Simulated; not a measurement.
# KMgH3 (Pm-3m): converging the G0W0 gap

Wanted: a G0W0 gap for KMgH3 (Pm-3m) that is converged in bands and cutoff, or an estimate of the limit.

Program: an electronic-structure code. Level of theory: G0W0 on LDA, plane waves, PAW. Results are calculated unless marked as measured.

Report form: the programs' logs are mostly left out.

### 1. Set-up

Symmetry: Pm-3m, No. 221, cubic system. The conventional cell has a = 4.025 Å, b = 4.025 Å, c = 4.025 Å, α = 90.00°, β = 90.00°, γ = 90.00°. K has 12 H at 2.85 Å nearest. Mg has 6 H at 2.01 Å nearest. H has 2 Mg at 2.01 Å and 8 H at 2.85 Å and 4 K at 2.85 Å nearest. Farther neighbours are not listed.

As a file:

```cif
data_structure
_symmetry_space_group_name_H-M 'P 1'
_symmetry_Int_Tables_number 1
_cell_length_a 4.0250
_cell_length_b 4.0250
_cell_length_c 4.0250
_cell_angle_alpha 90.000
_cell_angle_beta 90.000
_cell_angle_gamma 90.000
_cell_volume 65.21
loop_
_atom_site_label
_atom_site_type_symbol
_atom_site_fract_x
_atom_site_fract_y
_atom_site_fract_z
_atom_site_occupancy
K1 K 0.00000 0.00000 0.00000 1
Mg2 Mg 0.50000 0.50000 0.50000 1
H3 H 0.00000 0.50000 0.50000 1
H4 H 0.50000 0.00000 0.50000 1
H5 H 0.50000 0.50000 0.00000 1
```

The cell and positions come from the Crystallography Open Database and are kept as given unless a step says otherwise. The default PAW set here is soft_2. Its files were made with PBE.

### 2. 68 empty bands, screening to 60 eV

Now the one-shot GW correction: screening in the RPA, then the self-energy of the levels asked for.

Contents of input.yaml:

```yaml
crystal:
  lattice:
    - [4.025, 0.0, 0.0]
    - [0.0, 4.025, 0.0]
    - [0.0, 0.0, 4.025]
  atoms:
    - { symbol: K, position: [0.0, 0.0, 0.0] }
    - { symbol: Mg, position: [0.5, 0.5, 0.5] }
    - { symbol: H, position: [0.0, 0.5, 0.5] }
    - { symbol: H, position: [0.5, 0.0, 0.5] }
    - { symbol: H, position: [0.5, 0.5, 0.0] }
kpoints:
  mp_grid: { grid: [4, 4, 4] }
hamiltonian:
  xc: lda
scf:
  occupations: { method: fixed }
gw:
  n_empty_bands: 68
  ecut_chi: 60
  qp_bands: [v2, c2]
  qp_kpoints: band_edges
  screening: { model: contour_deformation }
```

Run with:

```
$ dft run input.yaml --threads 3 --pin off --max-ram 92160MiB --backend cuda --events-out ev --progress --plain --runs-dir out --devices 1 --max-vram 13GiB
```

Elapsed: 4.1 s, on 1 × NVIDIA H100 80GB HBM3 (shared by 6 runs) with 3 threads of AMD EPYC 7R13 (Zen 3), shared host; peak memory 0.99 GiB.

This step gave:

- bands summed: 79
- RPA ε∞ on this mesh (eigenvalues): 3.563, 3.563, 3.563
- plane waves in the screening matrix: 81
- q-points in the mesh: 64
- G0W0 gap on the mesh: 4.143 eV
- k of the valence top: 0, 0, -0.5
- k of the conduction bottom: -0.5, -0.5, -0.5
- starting gap on the mesh: 2.057 eV
- Z at the valence top: 0.7712
- Z at the conduction bottom: 0.8076
- least direct G0W0 gap on the computed points: 6.366 eV

The gap on the mesh goes from 2.06 eV to 4.14 eV, a correction of +2.09 eV. Between the two edge states, bare exchange in place of the xc potential would open the gap by 7.62 eV, and correlation takes back 5.54 eV.

### 3. 194 empty bands, screening to 120 eV

Bands and screening cutoff are moved together, since each hides the error of the other.

input.yaml: that of step 2 with these lines changed.

```diff
@@ -18,4 +18,4 @@
 gw:
-  n_empty_bands: 68
-  ecut_chi: 60
+  n_empty_bands: 194
+  ecut_chi: 120
   qp_bands: [v2, c2]
```

Run time: 6.9 s. Hardware: 1 × NVIDIA H100 80GB HBM3 (shared by 6 runs) with 3 threads; peak memory 1.1 GiB; 8.5 s of CPU time.

Numbers from this step:

- bands summed: 205
- RPA ε∞ on this mesh (eigenvalues): 3.566, 3.566, 3.566
- plane waves in the screening matrix: 179
- q-points in the mesh: 64
- G0W0 gap on the mesh: 4.294 eV
- k of the valence top: 0, 0, -0.5
- k of the conduction bottom: -0.5, -0.5, -0.5
- starting gap on the mesh: 2.057 eV
- Z at the valence top: 0.7663
- Z at the conduction bottom: 0.8073
- least direct G0W0 gap on the computed points: 6.423 eV

Against the run with 4×4×4 mesh, 68 empty bands, screening to 60 eV, the gap moves by +0.15 eV.

### 4. 418 empty bands, screening to 200 eV

input.yaml: that of step 3 with these lines changed.

```diff
@@ -18,4 +18,4 @@
 gw:
-  n_empty_bands: 194
-  ecut_chi: 120
+  n_empty_bands: 418
+  ecut_chi: 200.0
   qp_bands: [v2, c2]
```

Elapsed: 14 s, on 1 × NVIDIA H100 80GB HBM3 (shared by 6 runs) with 3 threads; peak memory 1.4 GiB.

Numbers from this step:

```
bands summed                                 : 429
RPA ε∞ on this mesh (eigenvalues)            : 3.566, 3.566, 3.566
plane waves in the screening matrix          : 437
G0W0 gap on the mesh                         : 4.381 eV
k of the valence top                         : 0, 0, -0.5
k of the conduction bottom                   : -0.5, -0.5, -0.5
starting gap on the mesh                     : 2.057 eV
least direct G0W0 gap on the computed points : 6.471 eV
```

Against the run with 4×4×4 mesh, 194 empty bands, screening to 120 eV, the gap moves by +0.09 eV.

### 5. Changing the frequency model: 4×4×4 mesh, 194 empty bands, screening to 120 eV, plasmon pole

A plasmon pole stands in for the full frequency dependence of the screening; this run shows what that costs in accuracy. Bands and cutoff differ from the step before, so it is read against an earlier run that matches them.

input.yaml: that of step 4 with these lines changed.

```diff
@@ -18,6 +18,6 @@
 gw:
-  n_empty_bands: 418
-  ecut_chi: 200.0
+  n_empty_bands: 194
+  ecut_chi: 120
   qp_bands: [v2, c2]
   qp_kpoints: band_edges
-  screening: { model: contour_deformation }
+  screening: { model: godby_needs }
```

The job ended after 12 s (1 × NVIDIA H100 80GB HBM3 (shared by 6 runs) with 3 threads; peak memory 1.2 GiB; 11 s of CPU time).

Numbers from this step:

- bands summed: 205
- plasmon-pole fit frequency: 21.57 eV
- RPA ε∞ on this mesh (eigenvalues): 3.566, 3.566, 3.566
- plane waves in the screening matrix: 179
- G0W0 gap on the mesh: 4.316 eV
- k of the valence top: 0, 0, -0.5
- k of the conduction bottom: -0.5, -0.5, -0.5
- starting gap on the mesh: 2.057 eV
- least direct G0W0 gap on the computed points: 6.524 eV

Against the run with 4×4×4 mesh, 194 empty bands, screening to 120 eV, the gap moves by +0.02 eV.

### 6. Changing the files: 4×4×4 mesh, 194 empty bands, screening to 120 eV, hard PAW files

Other atomic data (hard PAW) test the pseudisation: the cutoff goes from 420 to 800 eV, with the same valence electrons.

input.yaml: that of step 5 with these lines changed.

```diff
@@ -15,2 +15,3 @@
   xc: lda
+  pseudopotentials: { kind: paw, source: dft }
 scf:
@@ -22,2 +23,2 @@
   qp_kpoints: band_edges
-  screening: { model: godby_needs }
+  screening: { model: contour_deformation }
```

Run time: 14 s. Hardware: 1 × NVIDIA H100 80GB HBM3 (shared by 6 runs) with 3 threads; peak memory 1.2 GiB; 9.6 s of CPU time.

This step gave:

```yaml
bands_summed: 205
rpa_eps_infinity_on_this_mesh_eigenvalues: 3.566, 3.566, 3.566
plane_waves_in_the_screening_matrix: 179
g0w0_gap_on_the_mesh: 4.295 eV
k_of_the_valence_top: 0, 0, -0.5
k_of_the_conduction_bottom: -0.5, -0.5, -0.5
starting_gap_on_the_mesh: 2.058 eV
least_direct_g0w0_gap_on_the_computed_points: 6.423 eV
```

Against the run with 4×4×4 mesh, 194 empty bands, screening to 120 eV, the gap moves by +0.001 eV.

### 7. Side by side

Times are wall times on 1 × NVIDIA H100 80GB HBM3 (shared by 6 runs) with 3 threads of AMD EPYC 7R13 (Zen 3), shared host, good to a factor of about two.

```tsv
mesh	files	frequency	bands summed	cutoff (eV)	start (eV)	G0W0 (eV)	time	host memory (GiB)
4×4×4	default PAW	contour deformation	79	60	2.057	4.143	4.1 s	0.99
4×4×4	default PAW	contour deformation	205	120	2.057	4.294	6.9 s	1.1
4×4×4	default PAW	contour deformation	429	200	2.057	4.381	14 s	1.4
4×4×4	default PAW	plasmon pole	205	120	2.057	4.316	12 s	1.2
4×4×4	hard PAW	contour deformation	205	120	2.058	4.295	14 s	1.2
```

How the two edges are built up, in eV (the quasiparticle level is the starting level plus Σx plus Σc less Vxc):

```tsv
run	edge	start	Σx	Σc	Vxc	Z	QP
79 bands	valence top	2.98	-14.32	2.21	-11.03	0.77	1.89
79 bands	conduction bottom	5.03	-5.89	-3.33	-10.23	0.81	6.04
205 bands	valence top	2.98	-14.32	1.91	-11.03	0.77	1.60
205 bands	conduction bottom	5.03	-5.89	-3.48	-10.23	0.81	5.89
429 bands	valence top	2.98	-14.32	1.80	-11.03	0.77	1.48
429 bands	conduction bottom	5.03	-5.89	-3.50	-10.23	0.81	5.86
```

### 8. What came out

| Quantity | Value |
| --- | --- |
| 79 bands, 60 eV | 4.143 eV |
| 205 bands, 120 eV | 4.294 eV |
| 429 bands, 200 eV | 4.381 eV |
| estimated limit in bands and cutoff | 4.46 eV |
| mesh and start | 4×4×4, LDA |

A line in one over the bands through the two highest rungs gives 4.46 eV, +0.08 eV from the top rung; the pair below gives 4.39 eV, so the estimate is still climbing. The rungs stand 0.32 eV (79 bands), 0.17 eV (205 bands) and 0.08 eV (429 bands) from it. From 79 to 429 bands the gap moves by +0.24 eV while the time grows 3.4-fold. Σc changes by −0.41 eV at the valence top and −0.17 eV at the conduction bottom, so the valence edge carries most of the change. The plasmon-pole model gives +0.02 eV against contour deformation, 1 % of the correction (the least direct gap moves by +0.10 eV), and saved no time in this program. Hard PAW files move the gap by +0.001 eV at equal bands and cutoff, +0.001 eV of it in the start. The cheapest rung within 0.1 eV of this estimate is that with 429 bands (14 s). The 4×4×4 mesh is coarse for this cell (its supercell is 16 Å along the shortest edge). The RPA ε∞ on it, from the LDA start, is 3.57; such meshes misread the long-range screening, most where the gap is narrow. This is the ideal cubic cell; many perovskites, halides above all, are cubic only on average, and local tilts or off-centring can widen the gap.

[Paths, hosts, dates, memory and timing lines, banners, echoed tables and standing remarks are left out of the program output.]

[Logs are printed without paths, hosts, clocks, repeated set-up lines and the standing remarks that a program may print on its own settings, such as how far it seeks lower states.]

[Runs of the session that timed out or met a known fault of the program may be left out.]

[Cells called generated may have been cut or substituted from an entry of the Crystallography Open Database or the Materials Project.]

[Hosts, paths, dates, database ids (printed as entryN), source tags and the programs' standing remarks are cut or masked in the printed files.]
